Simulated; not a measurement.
# SF6, mode at Γ of 11.3i cm⁻¹, pattern of space group no. 12: energy from the parent against largest atomic shift, fitted and tested on a withheld row

System: SF6, mode at Γ of 11.3i cm⁻¹, pattern of space group no. 12, 1 S and 6 F in the cell. Cell as run: a = 5.474, b = 5.474, c = 5.474 Å, angles 109.5, 109.5, 109.5°, 7 atoms. From the study “What SF6 (Im-3m) distorts into”.

Method: DFT PBEsol, scalar-relativistic, plane waves, PAW. Settings shared by all rows: cutoff 420 eV, 4×4×4 k-mesh. Molecules or layers are held here by dispersion, which a functional without a dispersion term lacks, so the volume and the soft modes are poorly fixed (LDA binds such crystals far too tightly, GGAs too loosely).

Computed values, one withheld:

| largest atomic shift (Å) | energy from the parent (meV/atom) |
| --- | --- |
| 0 | 0.000 |
| 0.04 | -0.002 |
| 0.08 | 0.020 |
| 0.14 | ? |
| 0.22 | 1.886 |
| 0.32 | 8.378 |

Choose a law, fit it, and give the withheld energy from the parent (largest atomic shift = 0.14 Å).

**Law.** Measured from the parent, where it is zero, the energy is expanded in even powers of the amplitude, as for a mode whose two signs are alike. In symbols, E = c2 u² + c4 u⁴ + c6 u⁶, with energy from the parent in meV/atom.

**Fit.** Least squares on 4 rows gives c2 = -2.5413, c4 = 887.907 and c6 = -625.986.

| largest atomic shift (Å) | computed | fit | computed − fit |
| --- | --- | --- | --- |
| 0.04 | -0.002 | -0.0018 | -0.0002 |
| 0.08 | 0.020 | 0.0199 | 0.0001 |
| 0.22 | 1.886 | 1.8860 | 0.0000 |
| 0.32 | 8.378 | 8.3780 | 0.0000 |

The quadratic term is negative, so the parent is unstable along this mode; the fit's minimum lies at u = 0.0379 Å, 0.00182 meV/atom down.

**Prediction.** At largest atomic shift = 0.14 Å the law predicts 0.2866 meV/atom. The computed value is 0.288 meV/atom, 0.0014 above the prediction. The row lies between fitted rows, so this is an interpolation.

Wall times in the study that this comes from, which may hold more runs than are used here (PBEsol, SF6, 7 atoms, cutoff 420 eV), all on 4 threads of Intel Xeon Platinum 8488C (Sapphire Rapids), shared host:

| run | k-mesh | runs | wall time |
| --- | --- | --- | --- |
| SCF | 4×4×4 | 18 | 0.46 to 1.2 s each |
| cell relaxation | 6×6×6 | 1 | 13 s |
| cell relaxation | 4×4×4 | 2 | 2 to 5.6 s each |
| DFPT phonons and Raman tensors | 4×4×4 | 1 | 57 s |

[Hosts, paths, dates, database ids (printed as entryN), source tags and the programs' standing remarks are cut or masked in the printed files.]
